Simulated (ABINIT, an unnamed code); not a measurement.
## A GW run on Bi2O3 (R-3c) in ABINIT, with inputs changed

Aim: change inputs of a GW run on Bi2O3 (R-3c) and see what moves.

Program: ABINIT 10.8.3. Level of theory: PBEsol and many-body steps on it, plane waves. Results are calculated unless marked as measured.

## Step 1: Starting point

It takes space group R-3c (No. 167, trigonal). Conventional cell: a = 6.336 Å, b = 6.336 Å, c = 13.853 Å, α = 90.00°, β = 90.00°, γ = 120.00°. Nearest to Bi lie 6 O at 2.26 to 2.51 Å. O has 4 Bi at 2.26 to 2.51 Å nearest. Farther neighbours and most contacts between anions are not listed.

The cell and positions are those that the Materials Project relaxed with its own functionals (PBE, PBE+U or r2SCAN), kept fixed. Spin-orbit coupling is left out unless a step names it.

## Step 2: Screening, 2×2×2 mesh, 212 bands, screening to 141.5 eV

This step: ABINIT 10.8.3; RPA screening on PBEsol, plane waves, norm-conserving pseudopotentials.

The RPA dielectric matrix is built and inverted for each q.

The input, run.abi:

```
acell 3*1.0 Angstrom
rprim 
  3.168184929186 1.829152421708 4.617593938700
  -3.168184929186 1.829152421708 4.617593938700
  0.000000000000 -3.658304843416 4.617593938700
ntypat 2
znucl 83 8
natom 10
typat 1 1 1 1 2 2 2 2 2 2
xred 
  0.865141990000 0.865141990000 0.865141990000
  0.634858010000 0.634858010000 0.634858010000
  0.365141990000 0.365141990000 0.365141990000
  0.134858010000 0.134858010000 0.134858010000
  0.502239760000 0.997760240000 0.250000000000
  0.250000000000 0.502239760000 0.997760240000
  0.997760240000 0.250000000000 0.502239760000
  0.002239760000 0.750000000000 0.497760240000
  0.750000000000 0.497760240000 0.002239760000
  0.497760240000 0.002239760000 0.750000000000
pp_dirpath "pseudos"
pseudos "Bi.upf, O.upf"
ecut 42
ngkpt 2 2 2
nshiftk 1
shiftk 0 0 0
kptopt 1
chksymbreak 0
istwfk *1
occopt 1
irdwfk 1
optdriver 3
nband 212
ecuteps 5.2
inclvkb 2
awtr 1
symchi 1
indata_prefix "in"
outdata_prefix "out"
tmpdata_prefix "tmp"
```

The run is started by

```sh
> OMP_NUM_THREADS=1 mpirun -n 8 abinit run.abi > log
```

The program printed:

```text
.Version 10.8.3 of ABINIT. v10.8.2 released Aug 2026.

 Symmetries : space group R-3 c (#167); Bravais hR (rhombohedral)
[... echo of the input left out ...]
== DATASET  1 ==================================================================
-   mpi_nproc: 8, omp_nthreads: 1 (-1 if OMP is not activated)

--- !DatasetInfo
iteration_state: {dtset: 1, }
dimensions: {natom: 10, nkpt: 4, mband: 212, nsppol: 1, nspinor: 1, nspden: 1, mpw: 14120, }
cutoff_energies: {ecut:  42.0, pawecutdg:  -1.0, }
electrons: {nelect:   1.28000000E+02, charge:   0.00000000E+00, occopt:   1.00000000E+00, tsmear:   1.00000000E-02, }

 SCREENING: Calculation of the susceptibility and dielectric matrices

 Based on a program developped by R.W. Godby, V. Olevano, G. Onida, and L. Reining.
 Incorporated in ABINIT by V. Olevano, G.-M. Rignanese, and M. Torrent.
.Using double precision arithmetic ; gwpc =  8

[... cell and pseudopotentials left out ...]
--------------------------------------------------------------------------------

 ==== K-mesh for the wavefunctions ====
 Number of points in the irreducible wedge :     4
[... list of points left out ...]
 Together with 12 symmetry operations and time-reversal symmetry
 yields     8 points in the full Brillouin Zone.

 ==== Q-mesh for the screening function ====
 Number of points in the irreducible wedge :     4
[... list of points left out ...]
 Together with 12 symmetry operations and time-reversal symmetry
 yields     8 points in the full Brillouin Zone.

 setmesh: FFT mesh size selected  =    48x   48x   48
          total number of points  =       110592

 vcoul_init : cutoff-mode = AUXILIARY_FUNCTION
 q-points for optical limit:   1
     1)      0.000010    0.000020    0.000030

- screening: taking advantage of time-reversal symmetry
- Maximum band index for partially occupied states nbvw = 64
- Remaining bands to be divided among processors   nbcw = 148
- Number of bands treated by each node ~18

 Number of electrons calculated from density =  128.0000; Expected =  128.0000
 average of density, n =  0.118137
 r_s =    1.2643
 omega_plasma =   33.1550 [eV]

 calculating chi0 at frequencies [eV] :
  1    0.000000E+00    0.000000E+00
  2    0.000000E+00    3.315497E+01

--------------------------------------------------------------------------------
  q-point number  1        q = ( 0.000000, 0.000000, 0.000000) [r.l.u.]
--------------------------------------------------------------------------------
[... chi0 elements left out ...]
 For q-point:  0.000010 0.000020 0.000030
  dielectric constant =   6.9229
  dielectric constant without local fields =   7.8596

  Average fulfillment of the sum rule on Im[epsilon] for q-point    1 :     53.70  [%]
[... wings left out ...]
  q-point number  2        q = ( 0.500000, 0.000000, 0.000000) [r.l.u.]
--------------------------------------------------------------------------------
[... chi0 elements left out ...]
  Average fulfillment of the sum rule on Im[epsilon] for q-point    2 :     60.34  [%]

 [... 2 further q-points ...]
```

The job ended after 2.1 min (8 MPI ranks of Arm Neoverse V2, shared host; peak memory 7 GiB).

Numbers from this step:

- ε∞ with local fields, on this mesh, along the program's q direction: 6.923
- the same without local fields: 7.860
- plasma frequency: 33.16 eV
- plane waves in the screening matrix: 609

Local fields lower ε∞ by 12 %. On a Γ-centred mesh this coarse the value itself is usually too large, while a short band sum pulls it down.

## Step 3: Base

The self-energy is evaluated for the states that the input lists, and the levels follow from it, in one-shot runs by the linearised quasiparticle equation.

This step: G0W0 on PBEsol, plane waves, norm-conserving pseudopotentials.

Changes to run.abi since step 2:

```diff
@@ -31,8 +31,19 @@
 irdwfk 1
-optdriver 3
+optdriver 4
 nband 212
+gwcalctyp 0
+ecutsigx 42
+symsigma 1
+nkptgw 3
+kptgw 
+  0.0000000000 0.0000000000 0.0000000000
+  0.5000000000 0.5000000000 0.0000000000
+  0.5000000000 0.5000000000 0.5000000000
+bdgw 
+  63 66
+  63 66
+  63 66
 ecuteps 5.2
-inclvkb 2
-awtr 1
-symchi 1
+irdscr 1
+ppmodel 1
 indata_prefix "in"
```

The program printed:

```text
.Version 10.8.3 of ABINIT. v10.8.2 released Aug 2026.

 Symmetries : space group R-3 c (#167); Bravais hR (rhombohedral)
[... echo of the input left out ...]
== DATASET  1 ==================================================================
-   mpi_nproc: 8, omp_nthreads: 1 (-1 if OMP is not activated)

--- !DatasetInfo
iteration_state: {dtset: 1, }
dimensions: {natom: 10, nkpt: 4, mband: 212, nsppol: 1, nspinor: 1, nspden: 1, mpw: 14120, }
cutoff_energies: {ecut:  42.0, pawecutdg:  -1.0, }
electrons: {nelect:   1.28000000E+02, charge:   0.00000000E+00, occopt:   1.00000000E+00, tsmear:   1.00000000E-02, }

 SIGMA: Calculation of the GW corrections

 Based on a program developped by R.W. Godby, V. Olevano, G. Onida, and L. Reining.
 Incorporated in ABINIT by V. Olevano, G.-M. Rignanese, and M. Torrent.
.Using double precision arithmetic ; gwpc =  8

[... cell and pseudopotentials left out ...]
--------------------------------------------------------------------------------

 ==== K-mesh for the wavefunctions ====
 Number of points in the irreducible wedge :     4
[... list of points left out ...]
 Together with 12 symmetry operations and time-reversal symmetry
 yields     8 points in the full Brillouin Zone.

 ==== Q-mesh for screening function ====
 Number of points in the irreducible wedge :     4
[... list of points left out ...]
 Together with 12 symmetry operations and time-reversal symmetry
 yields     8 points in the full Brillouin Zone.

 vcoul_init : cutoff-mode = AUXILIARY_FUNCTION
 q-points for optical limit:   1
     1)      0.000010    0.000020    0.000030
 setmesh: FFT mesh size selected  =    72x   72x   72
          total number of points  =       373248

 Number of electrons calculated from density =  128.0000; Expected =  128.0000
 average of density, n =  0.118137
 r_s =    1.2643
 omega_plasma =   33.1550 [eV]

 === KS Band Gaps ===
  >>>> For spin  1
   Minimum direct gap =   2.7622 [eV], located at k-point      :   0.5000  0.5000  0.5000
   Fundamental gap    =   2.3789 [eV], Top of valence bands at :   0.0000  0.0000  0.0000
                                       Bottom of conduction at :   0.5000  0.5000  0.0000
 SIGMA fundamental parameters:
 PLASMON POLE MODEL  1
 number of plane-waves for SigmaX                14101
 number of plane-waves for SigmaC and W            609
 number of plane-waves for wavefunctions         14101
 number of bands                                   212
 number of independent spin polarizations            1
 number of spinorial components                      1
 number of k-points in IBZ                           4
 number of q-points in IBZ                           4
 number of symmetry operations                      12
 number of k-points in BZ                            8
 number of q-points in BZ                            8
 number of frequencies for dSigma/dE                 9
 frequency step for dSigma/dE [eV]                0.25
 number of omega for Sigma on real axis              0
 max omega for Sigma on real axis  [eV]           0.00
 zcut for avoiding poles [eV]                     0.10

 EPSILON^-1 parameters (SCR file):
 dimension of the eps^-1 matrix on file            609
 dimension of the eps^-1 matrix used               609
 number of plane-waves for wavefunctions         14101
 number of bands                                   212
 number of q-points in IBZ                           4
 number of frequencies                               2
 number of real frequencies                          1
 number of imag frequencies                          1

 matrix elements of self-energy operator (all in [eV])

 Perturbative Calculation

--- !SelfEnergy_ee
iteration_state: {dtset: 1, }
kpoint     : [   0.000,    0.000,    0.000, ]
spin       : 1
KS_gap     :    3.367
QP_gap     :    4.034
Delta_QP_KS:    0.667
data: !SigmaeeData |
     Band     E0 <VxcDFT>   SigX SigC(E0)      Z dSigC/dE  Sig(E)    E-E0       E
       63   7.460 -19.087 -22.818   4.208   0.780  -0.282 -18.715   0.372   7.831
       64   7.954 -19.880 -23.532   4.252   0.777  -0.287 -19.414   0.466   8.420
       65  11.320 -13.601  -9.271  -2.967   0.831  -0.203 -12.468   1.133  12.454
       66  11.320 -13.601  -9.271  -2.967   0.831  -0.203 -12.468   1.133  12.454

--- !SelfEnergy_ee
iteration_state: {dtset: 1, }
kpoint     : [   0.500,    0.500,    0.000, ]
spin       : 1
KS_gap     :    2.783
QP_gap     :    3.342
Delta_QP_KS:    0.560
data: !SigmaeeData |
     Band     E0 <VxcDFT>   SigX SigC(E0)      Z dSigC/dE  Sig(E)    E-E0       E
       63   7.487 -19.284 -22.830   4.056   0.781  -0.281 -18.886   0.398   7.886
       64   7.550 -19.338 -22.524   3.746   0.785  -0.274 -18.899   0.439   7.989
[...]
--- !SelfEnergy_ee
iteration_state: {dtset: 1, }
kpoint     : [   0.500,    0.500,    0.500, ]
spin       : 1
KS_gap     :    2.762
QP_gap     :    3.392
Delta_QP_KS:    0.629
data: !SigmaeeData |
     Band     E0 <VxcDFT>   SigX SigC(E0)      Z dSigC/dE  Sig(E)    E-E0       E
[...]
64   7.663 -19.434 -23.183   4.267   0.779  -0.284 -19.030   0.404   8.067
       65  10.425 -13.500  -9.462  -2.800   0.834  -0.199 -12.467   1.033  11.459
       66  10.425 -13.500  -9.462  -2.800   0.834  -0.199 -12.467   1.033  11.459

== END DATASET(S) ==============================================================
================================================================================

 -outvars: echo values of variables after computation  --------
           etotal      0.0000000000E+00
            nband         212
             nkpt           4
          spgroup         167
 [... the other variables as echoed above ...]

 Calculation completed.
```

Elapsed: 28 s, on 8 MPI ranks; peak memory 4 GiB; 3.7 min of CPU time.

This step gave:

```
G0W0 gap on the points computed              : 2.912 eV
starting gap on the mesh                     : 2.379 eV
k of the valence top                         : 0, 0, 0
k of the conduction bottom                   : 0.5, 0.5, 0
Z at the valence top                         : 0.777
Z at the conduction bottom                   : 0.827
least direct G0W0 gap on the computed points : 3.343 eV
```

The gap on the mesh goes from 2.38 eV to 2.91 eV, a correction of +0.53 eV.

## Step 4: No symmetry in the self-energy

Changes to run.abi since step 3:

```diff
@@ -35,3 +35,3 @@
 ecutsigx 42
-symsigma 1
+symsigma 0
 nkptgw 3
```

The program printed:

```text
.Version 10.8.3 of ABINIT. v10.8.2 released Aug 2026.

 Symmetries : space group R-3 c (#167); Bravais hR (rhombohedral)
[... echo of the input left out ...]
== DATASET  1 ==================================================================
-   mpi_nproc: 8, omp_nthreads: 1 (-1 if OMP is not activated)

--- !DatasetInfo
iteration_state: {dtset: 1, }
dimensions: {natom: 10, nkpt: 4, mband: 212, nsppol: 1, nspinor: 1, nspden: 1, mpw: 14120, }
cutoff_energies: {ecut:  42.0, pawecutdg:  -1.0, }
electrons: {nelect:   1.28000000E+02, charge:   0.00000000E+00, occopt:   1.00000000E+00, tsmear:   1.00000000E-02, }

 SIGMA: Calculation of the GW corrections

 Based on a program developped by R.W. Godby, V. Olevano, G. Onida, and L. Reining.
 Incorporated in ABINIT by V. Olevano, G.-M. Rignanese, and M. Torrent.
.Using double precision arithmetic ; gwpc =  8

[... cell and pseudopotentials left out ...]
--------------------------------------------------------------------------------

 ==== K-mesh for the wavefunctions ====
 Number of points in the irreducible wedge :     4
[... list of points left out ...]
 Together with 12 symmetry operations and time-reversal symmetry
 yields     8 points in the full Brillouin Zone.

 ==== Q-mesh for screening function ====
 Number of points in the irreducible wedge :     4
[... list of points left out ...]
 Together with 12 symmetry operations and time-reversal symmetry
 yields     8 points in the full Brillouin Zone.

 vcoul_init : cutoff-mode = AUXILIARY_FUNCTION
 q-points for optical limit:   1
     1)      0.000010    0.000020    0.000030
 setmesh: FFT mesh size selected  =    72x   72x   72
          total number of points  =       373248

 Number of electrons calculated from density =  128.0000; Expected =  128.0000
[...]
number of plane-waves for wavefunctions         14101
 number of bands                                   212
 number of q-points in IBZ                           4
 number of frequencies                               2
 number of real frequencies                          1
 number of imag frequencies                          1

 matrix elements of self-energy operator (all in [eV])

 Perturbative Calculation

--- !SelfEnergy_ee
iteration_state: {dtset: 1, }
kpoint     : [   0.000,    0.000,    0.000, ]
spin       : 1
KS_gap     :    3.367
QP_gap     :    4.034
Delta_QP_KS:    0.668
data: !SigmaeeData |
     Band     E0 <VxcDFT>   SigX SigC(E0)      Z dSigC/dE  Sig(E)    E-E0       E
       63   7.460 -19.087 -22.818   4.208   0.780  -0.282 -18.715   0.372   7.831
       64   7.954 -19.880 -23.532   4.252   0.777  -0.287 -19.414   0.466   8.420
       65  11.320 -13.601  -9.271  -2.967   0.831  -0.203 -12.468   1.134  12.454
[...]
--- !SelfEnergy_ee
iteration_state: {dtset: 1, }
kpoint     : [   0.500,    0.500,    0.000, ]
spin       : 1
KS_gap     :    2.783
QP_gap     :    3.342
Delta_QP_KS:    0.560
data: !SigmaeeData |
     Band     E0 <VxcDFT>   SigX SigC(E0)      Z dSigC/dE  Sig(E)    E-E0       E
[...]
--- !SelfEnergy_ee
iteration_state: {dtset: 1, }
kpoint     : [   0.500,    0.500,    0.500, ]
spin       : 1
KS_gap     :    2.762
QP_gap     :    3.391
Delta_QP_KS:    0.629
data: !SigmaeeData |
     Band     E0 <VxcDFT>   SigX SigC(E0)      Z dSigC/dE  Sig(E)    E-E0       E
[...]
65  10.425 -13.500  -9.462  -2.800   0.834  -0.199 -12.467   1.033  11.459
       66  10.425 -13.500  -9.462  -2.800   0.834  -0.199 -12.467   1.033  11.459

== END DATASET(S) ==============================================================
================================================================================

 -outvars: echo values of variables after computation  --------
           etotal      0.0000000000E+00
            nband         212
             nkpt           4
          spgroup         167
 [... the other variables as echoed above ...]

 Calculation completed.
```

Elapsed: 46 s, on 8 MPI ranks; peak memory 4.4 GiB.

This step gave:

- G0W0 gap on the points computed: 2.912 eV
- starting gap on the mesh: 2.379 eV
- k of the valence top: 0, 0, 0
- k of the conduction bottom: 0.5, 0.5, 0
- Z at the valence top: 0.777
- Z at the conduction bottom: 0.827
- least direct G0W0 gap on the computed points: 3.343 eV

Against G0W0 in ABINIT (2×2×2 mesh, 212 bands, screening to 141.5 eV, Godby-Needs plasmon pole), the gap moves by +0.000 eV.

(Part 1 of 2 ends here.)

[Paths, hosts, dates, memory and timing lines, banners, echoed tables and standing remarks are left out of the program output.]

[Logs are printed without paths, hosts, clocks, repeated set-up lines and the standing remarks that a program may print on its own settings, such as how far it seeks lower states.]

[Runs of the session that timed out or met a known fault of the program may be left out.]

[Hosts, paths, dates, database ids (printed as entryN), source tags and the programs' standing remarks are cut or masked in the printed files.]

[G0W0 gaps are taken among the corrected bands and points alone; a level outside them can change the order at an edge.]

[Where the unnamed code stands beside ABINIT at settings called matched, ABINIT's density can come from a denser mesh and the files from another edition; pairs whose starting gaps differed by over 0.03 eV were left out, so agreement reads better than it is.]
